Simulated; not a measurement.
# Mg_Ga (0) in a 54-atom cell of GaN (F-43m)

Aim: the structure, spin and electronic states of Mg_Ga in GaN (F-43m) with charge 0. The model is a cell of 54 host atoms with 1 Ga taken out and 1 Mg put in.

Main program and level: unnamed code; plane-wave PAW DFT, r2SCAN; relaxation and single points of a defect supercell.

## 1. The starting structure

The cell holds 54 atoms: 26 Ga, 27 N and 1 Mg. Cell: a = 9.542 Å, b = 9.542 Å, c = 9.542 Å, α = 60.0°, β = 60.0°, γ = 60.0°. It derives from GaN (space group F-43m). Nearest the centre at fractional (0.333, 0.667, 0.667): Mg35 at 0.00 Å, N30 at 1.95 Å, N18 at 1.95 Å, N34 at 1.95 Å, N36 at 1.95 Å, Ga33 at 3.18 Å, Ga17 at 3.18 Å, Ga29 at 3.18 Å.

As a file:

```xyz
54
Lattice="0.0000 6.7473 6.7473 6.7473 0.0000 6.7473 6.7473 6.7473 0.0000" Properties=species:S:1:pos:R:3 pbc="T T T"
Ga    0.0000    0.0000    0.0000
N     1.1245    1.1245    1.1245
Ga    2.2491    2.2491    0.0000
N     3.3736    3.3736    1.1245
Ga    4.4982    4.4982    0.0000
N     5.6227    5.6227    1.1245
Ga    2.2491    0.0000    2.2491
N     3.3736    1.1245    3.3736
Ga    4.4982    2.2491    2.2491
N     5.6227    3.3736    3.3736
Ga    6.7473    4.4982    2.2491
N     7.8718    5.6227    3.3736
Ga    4.4982    0.0000    4.4982
N     5.6227    1.1245    5.6227
Ga    6.7473    2.2491    4.4982
N     7.8718    3.3736    5.6227
Ga    8.9964    4.4982    4.4982
N    10.1209    5.6227    5.6227
Ga    0.0000    2.2491    2.2491
N     1.1245    3.3736    3.3736
Ga    2.2491    4.4982    2.2491
N     3.3736    5.6227    3.3736
Ga    4.4982    6.7473    2.2491
N     5.6227    7.8718    3.3736
Ga    2.2491    2.2491    4.4982
N     3.3736    3.3736    5.6227
Ga    4.4982    4.4982    4.4982
N     5.6227    5.6227    5.6227
Ga    6.7473    6.7473    4.4982
N     7.8718    7.8718    5.6227
Ga    4.4982    2.2491    6.7473
N     5.6227    3.3736    7.8718
Ga    6.7473    4.4982    6.7473
N     7.8718    5.6227    7.8718
Mg    8.9964    6.7473    6.7473
N    10.1209    7.8718    7.8718
Ga    0.0000    4.4982    4.4982
N     1.1245    5.6227    5.6227
Ga    2.2491    6.7473    4.4982
N     3.3736    7.8718    5.6227
Ga    4.4982    8.9964    4.4982
N     5.6227   10.1209    5.6227
Ga    2.2491    4.4982    6.7473
N     3.3736    5.6227    7.8718
Ga    4.4982    6.7473    6.7473
N     5.6227    7.8718    7.8718
Ga    6.7473    8.9964    6.7473
N     7.8718   10.1209    7.8718
Ga    4.4982    4.4982    8.9964
N     5.6227    5.6227   10.1209
Ga    6.7473    6.7473    8.9964
N     7.8718    7.8718   10.1209
Ga    8.9964    8.9964    8.9964
N    10.1209   10.1209   10.1209
```

Known beforehand: the electronic dielectric constant, 6.00, and the static one, 10.56, computed on the host (DFPT, PBEsol, on the r2SCAN cell), and a cell off the functional's own equilibrium shifts the ionic part.

The cell's shortest repeat is 9.5 Å.

The run is spin-polarised, with the moment locked to 1 μB.

## 2. Geometry, r2SCAN

Each atom starts 0.05 Å or so off its site in a random direction: a symmetric start keeps its symmetry, and would miss off-centre moves and Jahn–Teller distortions. Forces are taken on a 2×2×2 shifted mesh. The electron count is odd, so at least one spin is unpaired; this run locks the moment at 1 μB.

q0_M1.relax/input.yaml reads:

```yaml
crystal:
  lattice:
    - [0.0, 6.74729083, 6.74729083]
    - [6.74729083, 0.0, 6.74729083]
    - [6.74729083, 6.74729083, 0.0]
  atoms:
    - { symbol: Ga, position: [0.0, 0.0, 0.0] }
    - { symbol: "N", position: [0.08333333, 0.08333333, 0.08333333] }
    - { symbol: Ga, position: [0.0, 0.0, 0.33333333] }
    - { symbol: "N", position: [0.08333333, 0.08333333, 0.41666667] }
    - { symbol: Ga, position: [0.0, 0.0, 0.66666667] }
    - { symbol: "N", position: [0.08333333, 0.08333333, 0.75] }
    - { symbol: Ga, position: [0.0, 0.33333333, 0.0] }
    - { symbol: "N", position: [0.08333333, 0.41666667, 0.08333333] }
    - { symbol: Ga, position: [0.0, 0.33333333, 0.33333333] }
    - { symbol: "N", position: [0.08333333, 0.41666667, 0.41666667] }
    - { symbol: Ga, position: [0.0, 0.33333333, 0.66666667] }
    - { symbol: "N", position: [0.08333333, 0.41666667, 0.75] }
    - { symbol: Ga, position: [0.0, 0.66666667, 0.0] }
    - { symbol: "N", position: [0.08333333, 0.75, 0.08333333] }
    - { symbol: Ga, position: [0.0, 0.66666667, 0.33333333] }
    - { symbol: "N", position: [0.08333333, 0.75, 0.41666667] }
    - { symbol: Ga, position: [0.0, 0.66666667, 0.66666667] }
    - { symbol: "N", position: [0.08333333, 0.75, 0.75] }
    - { symbol: Ga, position: [0.33333333, 0.0, 0.0] }
    - { symbol: "N", position: [0.41666667, 0.08333333, 0.08333333] }
    - { symbol: Ga, position: [0.33333333, 0.0, 0.33333333] }
    - { symbol: "N", position: [0.41666667, 0.08333333, 0.41666667] }
    - { symbol: Ga, position: [0.33333333, 0.0, 0.66666667] }
    - { symbol: "N", position: [0.41666667, 0.08333333, 0.75] }
    - { symbol: Ga, position: [0.33333333, 0.33333333, 0.0] }
    - { symbol: "N", position: [0.41666667, 0.41666667, 0.08333333] }
    - { symbol: Ga, position: [0.33333333, 0.33333333, 0.33333333] }
    - { symbol: "N", position: [0.41666667, 0.41666667, 0.41666667] }
    - { symbol: Ga, position: [0.33333333, 0.33333333, 0.66666667] }
    - { symbol: "N", position: [0.41666667, 0.41666667, 0.75] }
    - { symbol: Ga, position: [0.33333333, 0.66666667, 0.0] }
    - { symbol: "N", position: [0.41666667, 0.75, 0.08333333] }
    - { symbol: Ga, position: [0.33333333, 0.66666667, 0.33333333] }
    - { symbol: "N", position: [0.41666667, 0.75, 0.41666667] }
    - { symbol: Mg, position: [0.33333333, 0.66666667, 0.66666667] }
    - { symbol: "N", position: [0.41666667, 0.75, 0.75] }
    - { symbol: Ga, position: [0.66666667, 0.0, 0.0] }
    - { symbol: "N", position: [0.75, 0.08333333, 0.08333333] }
    - { symbol: Ga, position: [0.66666667, 0.0, 0.33333333] }
    - { symbol: "N", position: [0.75, 0.08333333, 0.41666667] }
    - { symbol: Ga, position: [0.66666667, 0.0, 0.66666667] }
    - { symbol: "N", position: [0.75, 0.08333333, 0.75] }
    - { symbol: Ga, position: [0.66666667, 0.33333333, 0.0] }
    - { symbol: "N", position: [0.75, 0.41666667, 0.08333333] }
    - { symbol: Ga, position: [0.66666667, 0.33333333, 0.33333333] }
    - { symbol: "N", position: [0.75, 0.41666667, 0.41666667] }
    - { symbol: Ga, position: [0.66666667, 0.33333333, 0.66666667] }
    - { symbol: "N", position: [0.75, 0.41666667, 0.75] }
    - { symbol: Ga, position: [0.66666667, 0.66666667, 0.0] }
    - { symbol: "N", position: [0.75, 0.75, 0.08333333] }
    - { symbol: Ga, position: [0.66666667, 0.66666667, 0.33333333] }
    - { symbol: "N", position: [0.75, 0.75, 0.41666667] }
    - { symbol: Ga, position: [0.66666667, 0.66666667, 0.66666667] }
    - { symbol: "N", position: [0.75, 0.75, 0.75] }
  host:
    repeats: [3, 3, 3]
    atoms:
      - { symbol: Ga, position: [0.0, 0.0, 0.0] }
      - { symbol: "N", position: [0.25, 0.25, 0.25] }
basis:
  ecutwfc: 500
  xc_grid: 2
hamiltonian:
  xc: r2scan
  pseudopotentials: { kind: paw, paw: { folder: soft_1 } }
kpoints:
  mp_grid: { grid: [2, 2, 2], shift: [0.5, 0.5, 0.5] }
magnetization:
  spin_polarized: true
  initial_magnetization: 1
  spin_locking: { lock_magnetization: hard }
scf:
  occupations: { method: fixed }
  max_iter: 80
output:
  forces: true
  charged_corrections:
    epsilon: 6.0
    static_epsilon: 10.56
    defect_position: [0.333333, 0.666667, 0.666667]
relax:
  f_tol: 0.02
  max_steps: 80
  random_displacement: { amplitude: 0.05, seed: 9601 }
checkpoint:
  write: "../q0_M1.relax.run"
  compress: false
  write_wavefunctions: true
  write_every: 100000
```

Started as:

```
> dft run input.yaml --threads 4 --pin off --max-ram 15073MiB --backend cpu --events-out ev --progress --plain --runs-dir out
```

Numbers of over 12 decimals in the logs are rounded to 6 here.

Output:

```text
[... repeated set-up lines and file paths are left out, and long positions are rounded to six places ...]
Warning: This run holds its total moment fixed (magnetization.spin_locking.lock_magnetization: hard) and mixes its density by anderson or broyden (scf.mixing.algorithm, typed or taken by auto). [...]
Engine: dft, aarch64-unknown-linux-gnu
Pseudopotentials: kind: paw
Pseudopotential: Ga, paw, valence charge 13, recommended cutoff 500 eV (meta_gga), soft_1/Ga.paw
Pseudopotential: N, paw, valence charge 5, recommended cutoff 500 eV (meta_gga), soft_1/N.paw
Pseudopotential: Mg, paw, valence charge 10, recommended cutoff 500 eV (meta_gga), soft_1/Mg.paw
Functional definition: r2SCAN
  parameter k0 = 0.174
  parameter k1 = 0.065
  parameter a1 = 4.9479
  exchange = r2scan_x(k0 = k0, k1 = k1, a1 = a1)
  correlation = r2scan_c
Crystal: 54 atoms, lattice volume = 614.353 Å³
Basis set: ecut = 500 eV, 15593 PW (Γ), exchange–correlation on 144×144×144 points (8 copies of the dense FFT grid, shifted against one another)
Bands: 296, of which v1, the nominal top of the filled ones, is band 242 counted from 1 (241 counted from 0)
Symmetry: 1 space group operations
k-points: 4 of 8 (time reversal used)
Non-local potential: Ga, projectors of the file, l = 0: 2, l = 1: 2, l = 2: 3, l = 3: 1
Non-local potential: N, projectors of the file, l = 0: 2, l = 1: 2, l = 2: 1
Non-local potential: Mg, projectors of the file, l = 0: 3, l = 1: 2, l = 2: 1
PAW form: soft (Blöchl's): semilocal exchange-correlation on the pseudo side does not see the compensation charge
PAW frozen core: Ga, regenerated for the run's functional (the file was generated under x = pbe(κ = 0.804, μ = 0.219515), c = pbe(β = 0.066725))
PAW frozen core: N, regenerated for the run's functional (the file was generated under x = pbe(κ = 0.804, μ = 0.219515), c = pbe(β = 0.066725))
PAW frozen core: Mg, regenerated for the run's functional (the file was generated under x = pbe(κ = 0.804, μ = 0.219515), c = pbe(β = 0.066725))
PAW one-centre angular grid: Ga, 590 points (default); XC on 160 Gauss nodes
PAW one-centre angular grid: N, 302 points (default); XC on 160 Gauss nodes
PAW one-centre angular grid: Mg, 302 points (default); XC on 224 Gauss nodes
Initial density: superposition of atomic densities (chi_scale 0.1, normalization cell, long waves kept (reshape's long-wave potential 0.06 eV rms))
Starting moments: Σ|m| = 1 μB on 54 of 54 sites
Initial wavefunctions: pseudopotential atomic-orbital guess
Functional: x = r2scan, c = r2scan; τ floored in thin density (d = 2e-4 eV/Å³)
SCF iter   1: F=—  HF=-110908.466073 eV  |F-HF|=—  |Δ(HF+E_count)|=         —  Δρ=5.78e-2 (↑5.73e-2 ↓5.78e-2)  dr2=6.86e1  dr2_τ=1.92e0  dr2_m=2.90e-2  M=1.000 μB ∫|m|=1.029 μB  β_m=1.20  ethr=3.10e-3  ⟨swp⟩=4.0  Hψ=6284  notcnv=0  defer=384
preconditioner: auto → Resta (q_TF=auto, 2.621 Å⁻¹)  ε∞=4.4  [insulator: Δε(μ)=0.022 eV  Ē_g=17.777 eV  n_scr=168 (ndim 8)  ℏωp=32.7 eV  f_vac=0.000  ε∞_Penn≈4.4]
spin=Collinear: Resta preconditioning applied to the charge; magnetization (m = ρ↑ − ρ↓) channel mixes plain (no charge-response kernel on spin).
SCF iter   2: F=—  HF=-110897.223961 eV  |F-HF|=—  |Δ(HF+E_count)|=    1.12e1  Δρ=3.69e-2 (↑3.69e-2 ↓3.62e-2)  dr2=2.44e1  dr2_τ=1.01e-1  dr2_m=4.65e-3  M=1.000 μB ∫|m|=1.210 μB  β_m=1.20  ethr=3.10e-3  ⟨swp⟩=2.0  Hψ=4401  notcnv=0  defer=405  κ⁻¹=1.0e0(r=1)
SCF iter   3: F=—  HF=-110895.268009 eV  |F-HF|=—  |Δ(HF+E_count)|=    1.96e0  Δρ=1.74e-2 (↑1.66e-2 ↓1.74e-2)  dr2=3.94e0  dr2_τ=2.39e-2  dr2_m=1.00e-2  M=1.000 μB ∫|m|=1.292 μB  β_m=1.20  ethr=3.10e-3  ⟨swp⟩=2.0  Hψ=3878  notcnv=0  defer=408  κ⁻¹=7.5e-2(r=2)
SCF iter   4: F=—  HF=-110895.253046 eV  |F-HF|=—  |Δ(HF+E_count)|=   1.50e-2  Δρ=9.65e-3 (↑9.65e-3 ↓9.43e-3)  dr2=1.27e0  dr2_τ=1.22e-2  dr2_m=1.40e-3  M=1.000 μB ∫|m|=1.235 μB  β_m=1.20  ethr=8.17e-4  ⟨swp⟩=2.0  Hψ=2608  notcnv=0  defer=416  κ⁻¹=1.4e-2(r=3)
SCF iter   5: F=—  HF=-110895.221831 eV  |F-HF|=—  |Δ(HF+E_count)|=   3.12e-2  Δρ=3.07e-3 (↑2.63e-3 ↓3.07e-3)  dr2=1.59e-1  dr2_τ=1.39e-3  dr2_m=3.33e-3  M=1.000 μB ∫|m|=1.212 μB  β_m=1.20  ethr=2.63e-4  ⟨swp⟩=2.4  Hψ=3144  notcnv=0  defer=420  κ⁻¹=9.8e-4(r=4)
SCF iter   6: F=—  HF=-110895.244740 eV  |F-HF|=—  |Δ(HF+E_count)|=   2.29e-2  Δρ=1.89e-3 (↑1.61e-3 ↓1.89e-3)  dr2=4.32e-2  dr2_τ=6.69e-4  dr2_m=1.18e-3  M=1.000 μB ∫|m|=1.228 μB  β_m=1.20  ethr=3.30e-5  ⟨swp⟩=2.0  Hψ=3699  notcnv=0  defer=420  κ⁻¹=6.8e-4(r=5)
SCF iter   7: F=—  HF=-110895.260373 eV  |F-HF|=—  |Δ(HF+E_count)|=   1.56e-2  Δρ=1.34e-3 (↑1.34e-3 ↓1.28e-3)  dr2=1.97e-2  dr2_τ=1.41e-4  dr2_m=2.74e-4  M=1.000 μB ∫|m|=1.228 μB  β_m=1.20  ethr=8.93e-6  ⟨swp⟩=2.5  Hψ=3707  notcnv=0  defer=420  κ⁻¹=2.2e-4(r=6)
SCF iter   8: F=—  HF=-110895.269238 eV  |F-HF|=—  |Δ(HF+E_count)|=   8.86e-3  Δρ=9.28e-4 (↑7.10e-4 ↓9.28e-4)  dr2=7.98e-3  dr2_τ=5.79e-5  dr2_m=3.57e-4  M=1.000 μB ∫|m|=1.226 μB  β_m=1.20  ethr=4.07e-6  ⟨swp⟩=2.0  Hψ=3687  notcnv=0  defer=420  κ⁻¹=7.1e-5(r=7)
SCF iter   9: F=—  HF=-110895.271405 eV  |F-HF|=—  |Δ(HF+E_count)|=   2.17e-3  Δρ=6.45e-4 (↑5.22e-4 ↓6.45e-4)  dr2=4.71e-3  dr2_τ=2.35e-5  dr2_m=1.45e-4  M=1.000 μB ∫|m|=1.227 μB  β_m=1.20  ethr=1.65e-6  ⟨swp⟩=2.0  Hψ=4106  notcnv=0  defer=420  κ⁻¹=2.9e-5(r=8)
[...]
relax step   4: F+E_penalty+E_count = -110896.91945636 eV  Δ(F+E_penalty+E_count) = +5.010e-3 eV  max|allowed force component| = 1.898e-1 eV/Å  Δτ_max = 0.0204 Å  (16 SCF iters, dr2 threshold 5.36e-7 eV, rejected (line search))
relax step   5: F+E_penalty+E_count = -110896.92656831 eV  Δ(F+E_penalty+E_count) = -2.102e-3 eV  max|allowed force component| = 2.557e-2 eV/Å  Δτ_max = 0.0100 Å  (16 SCF iters, accepted)
relax step   6: F+E_penalty+E_count = -110896.92679938 eV  Δ(F+E_penalty+E_count) = -2.311e-4 eV  max|allowed force component| = 6.411e-3 eV/Å  Δτ_max = 0.0041 Å  (10 SCF iters, accepted)
relax step   7: F+E_penalty+E_count = -110896.92681235 eV  Δ(F+E_penalty+E_count) = -1.298e-5 eV  max|allowed force component| = 1.209e-3 eV/Å  Δτ_max = 0.0008 Å  (7 SCF iters, accepted)
[...]
relax step   8: F+E_penalty+E_count = -110896.92681315 eV  Δ(F+E_penalty+E_count) = -7.978e-7 eV  max|allowed force component| = 2.996e-4 eV/Å  Δτ_max = 0.0001 Å  (3 SCF iters, accepted)
NSCF: frozen V_eff on 4 k-points
the band table was solved once a step of the walk had ended and its energy, with any forces and stress, was formed, with the checks that follow a solve (9244 applications of the Hamiltonian). They found nothing against the state; [...]
iter 1 solved again at ethr=1.35e-11 eV; its pass at ethr=3.10e-3 eV (dr2=6.53e-8 eV) is discarded
SCF iter   1: F=—  HF=-110896.926813 eV  |F-HF|=—  |Δ(HF+E_count)|=         —  Δρ=2.69e-6 (↑2.63e-6 ↓2.69e-6)  dr2=6.53e-8  dr2_τ=3.56e-10  dr2_m=1.17e-10  M=1.000 μB ∫|m|=1.236 μB  β_m=1.20  ethr=1.35e-11  ⟨swp⟩=1.0  Hψ=6592  notcnv=0
SCF iter   2: F=-110896.926813 eV  HF=-110896.926813 eV  |F-HF|=9.02e-10  |Δ(HF+E_count)|=  3.20e-10  Δρ=1.87e-6 (↑1.87e-6 ↓1.87e-6)  dr2=3.48e-8  dr2_τ=1.18e-10  dr2_m=1.87e-11  M=1.000 μB ∫|m|=1.236 μB  ethr=1.35e-11  ⟨swp⟩=2.0  Hψ=4332  notcnv=0
SCF 9 converged in 2 iterations: F = -110896.926813 eV  dr2 = 3.48e-8
NSCF: frozen V_eff on 4 k-points
the band table was solved once a step of the walk had ended and its energy, with any forces and stress, was formed, with the checks that follow a solve (7115 applications of the Hamiltonian). They found nothing against the state; [...]
SCF converged after 2 iterations
Stability not checked: this state was not tested for a lower state beside it, because the mixer in use, unlike msr1, does not test its closes by its own steps (another_mixer; see scf.mixing.algorithm and scf.lower_state_search)
Magnetization: 1.0000 μB (242.0000 up, 241.0000 down)
Absolute magnetization: 1.2374 μB (∫|ρ↑−ρ↓|, with the PAW one-centre terms)
Spin contamination: 0.0020 ħ² per cell (⟨S²⟩ above its minimum at these occupations)
Per-site moments (μB) at R_I (Å): [(0.000357617, 0.803162), (0.015841, 0.803996), (0.000363869, 0.802736), [... 51 left out ...]
Free energy (F): -110896.926813 eV
Harris-Foulkes:  -110896.926813 eV  (|F-HF|=9.02e-10)
Internal energy: -110896.926813 eV  (E = F + TS)
E sigma→0 (E₀):  -110896.926813 eV
Fermi energy:    9.355072 (↑ 9.238847, ↓ 9.355072) eV
--- Per-component energies (eV) ---
  E_band       = -742.236314
  E_kinetic    = 6454.193680
  E_local      = -38624.171627  (includes V_loc(G=0)·N_el)
  E_nonlocal   = -1148.935388
  E_hartree    = 23981.153759
  E_xc         = -3097.762001
  E_vxc        = -3762.710557  (∫ρ·V_xc dr)
  E_paw        = -56108.113512  (= ΣΔE_a)
  E_vpaw       = -11829.038786  (= ΣTr[D̂ρ^β])
  E_aug_tail   = 0.000454  (compensation charges beyond the density's cutoff)
  E_vtau       = 206.118765  (kinetic-family band-sum trace: ∫τ·v_τ [+ j·A + Jᵃ·Aᵃ] dr)
  E_ewald      = -42335.488021
  E_core_change = -17.804157  (= ΣΔE_core)
  E_smearing   = -0.000000  (= −TS)
  E_closure    = -0.000000  (closes the sum)
  Σ components = -110896.926813   (vs F -110896.926813, Δ=0.00e0)
--- Forces (eV/Å), atoms counted from 1 ---
  atom   1  Ga    -0.00001798     0.00021657    -0.00012762
  atom   2  N      0.00018756     0.00019651     0.00006433
  [... 14 atoms left out ...]
  atom  17  Ga     0.00005580     0.00012935    -0.00004047
  atom  18  N      0.00015329    -0.00024412     0.00000743
  [... 6 atoms left out ...]
  atom  25  Ga    -0.00008230     0.00027662    -0.00019999
  [... 3 atoms left out ...]
  atom  29  Ga     0.00007229     0.00013016    -0.00012247
  atom  30  N     -0.00004170     0.00002805    -0.00003078
  [... 2 atoms left out ...]
  atom  33  Ga     0.00012083     0.00019444     0.00000572
  atom  34  N     -0.00000170    -0.00013136     0.00004117
  atom  35  Mg    -0.00002619     0.00011023     0.00003418
  atom  36  N      0.00000831    -0.00019610    -0.00009667
  [... 10 atoms left out ...]
  atom  47  Ga     0.00001326     0.00021523    -0.00027207
  [... 7 atoms left out ...]
  max |Σ_I F_I| component: 4.47e-3 eV/Å
--- Band table (eV; the first three rows and the last of 8) ---
  k-point 0 ↑: bands = ["-66.1076", "-31.2343", "-31.2300", "-31.2154", [... 288 left out ...] "18.8138", "18.9241", "19.6763", "20.0834"]
  k-point 1 ↑: bands = ["-66.1076", "-31.2343", "-31.2300", "-31.2154", [... 288 left out ...] "18.4078", "19.0432", "19.2467", "19.5321"]
  [... further k-points left out ...]
--- Relaxed structure (8 steps of the walk, 7 accepted, 0 SCFs on fresh bases) ---
  F+E_penalty+E_count = -110896.92681315 eV   max|allowed force component| = 2.996e-4 eV/Å
  atoms:
    - { symbol: Ga, position: [0.000761, 0.000145, -0.000716] }
    - { symbol: N, position: [0.083826, 0.083681, 0.082849] }
    [... 14 atoms left out ...]
    - { symbol: Ga, position: [-0.000150, 0.667552, 0.666899] }
    - { symbol: N, position: [0.072159, 0.754127, 0.753076] }
    [... 6 atoms left out ...]
    - { symbol: Ga, position: [0.334382, 0.333824, -0.001449] }
    [... 3 atoms left out ...]
    - { symbol: Ga, position: [0.334437, 0.333172, 0.666955] }
    - { symbol: N, position: [0.420413, 0.406191, 0.752882] }
    [... 2 atoms left out ...]
    - { symbol: Ga, position: [0.334374, 0.667546, 0.332346] }
    - { symbol: N, position: [0.420632, 0.754155, 0.404558] }
    - { symbol: Mg, position: [0.333921, 0.666968, 0.666458] }
    - { symbol: N, position: [0.419892, 0.753459, 0.752357] }
    [... 10 atoms left out ...]
    - { symbol: Ga, position: [0.666049, 0.333781, 0.666914] }
    [... 7 atoms left out ...]
```

It took 21 min on 4 threads of Arm Neoverse V1, shared host; peak memory 6.1 GiB.

Step by step:

| step | energy less that of the first step (eV) | largest force component (eV/Å) |
| --- | --- | --- |
| 1 | 0.0000 | 2.1699 |
| 2 | -1.2360 | 1.2077 |
| 3 | -1.6520 | 0.0926 |
| 4 | -1.6470 | 0.1898 |
| 5 | -1.6541 | 0.0256 |
| 6 | -1.6543 | 0.0064 |
| 7 | -1.6543 | 0.0012 |
| 8 | -1.6543 | 0.0003 |

Relaxation step 4 was tried and not accepted.

The atoms that moved most (Å, from the sites as typed, ahead of the random displacement, the mean shift of all atoms taken out):

| atom | dx | dy | dz | length |
| --- | --- | --- | --- | --- |
| N34 | -0.053 | -0.054 | 0.050 | 0.091 |
| N18 | 0.049 | -0.054 | -0.053 | 0.090 |
| N30 | -0.051 | 0.045 | -0.050 | 0.085 |
| N36 | 0.040 | 0.038 | 0.040 | 0.068 |
| Ga31 | -0.006 | -0.005 | 0.015 | 0.017 |
| Ga53 | 0.015 | -0.004 | -0.006 | 0.017 |
| Ga23 | -0.005 | 0.015 | -0.005 | 0.017 |
| Ga29 | 0.001 | 0.010 | 0.001 | 0.010 |

The largest force component ends at 0.0003 eV/Å, within the tolerance of 0.02 eV/Å. The energy fell by 1.65 eV, counted from the randomly displaced start.

Neighbours of Mg35 at the end:

| atom | distance (Å) |
| --- | --- |
| N36 | 2.013 |
| N30 | 2.032 |
| N18 | 2.039 |
| N34 | 2.040 |
| Ga31 | 3.170 |
| Ga53 | 3.170 |
| Ga23 | 3.172 |
| Ga25 | 3.174 |
| Ga47 | 3.174 |
| Ga13 | 3.175 |
| Ga51 | 3.176 |
| Ga5 | 3.178 |
| Ga21 | 3.179 |
| Ga29 | 3.180 |
| Ga17 | 3.183 |
| Ga33 | 3.183 |

(Part 1 of 2 ends here.)

[Logs are printed without paths, hosts, clocks, repeated set-up lines and the standing remarks that a program may print on its own settings, such as how far it seeks lower states.]

[Hosts, paths, dates, database ids (printed as entryN), source tags and the programs' standing remarks are cut or masked in the printed files.]

[A defect's name tells the site on which it was built; relaxed atoms can leave that site.]

[For some hosts the program warned that the k-mesh of the response run may be too coarse for force constants and the static dielectric constant; such warnings are not shown here.]
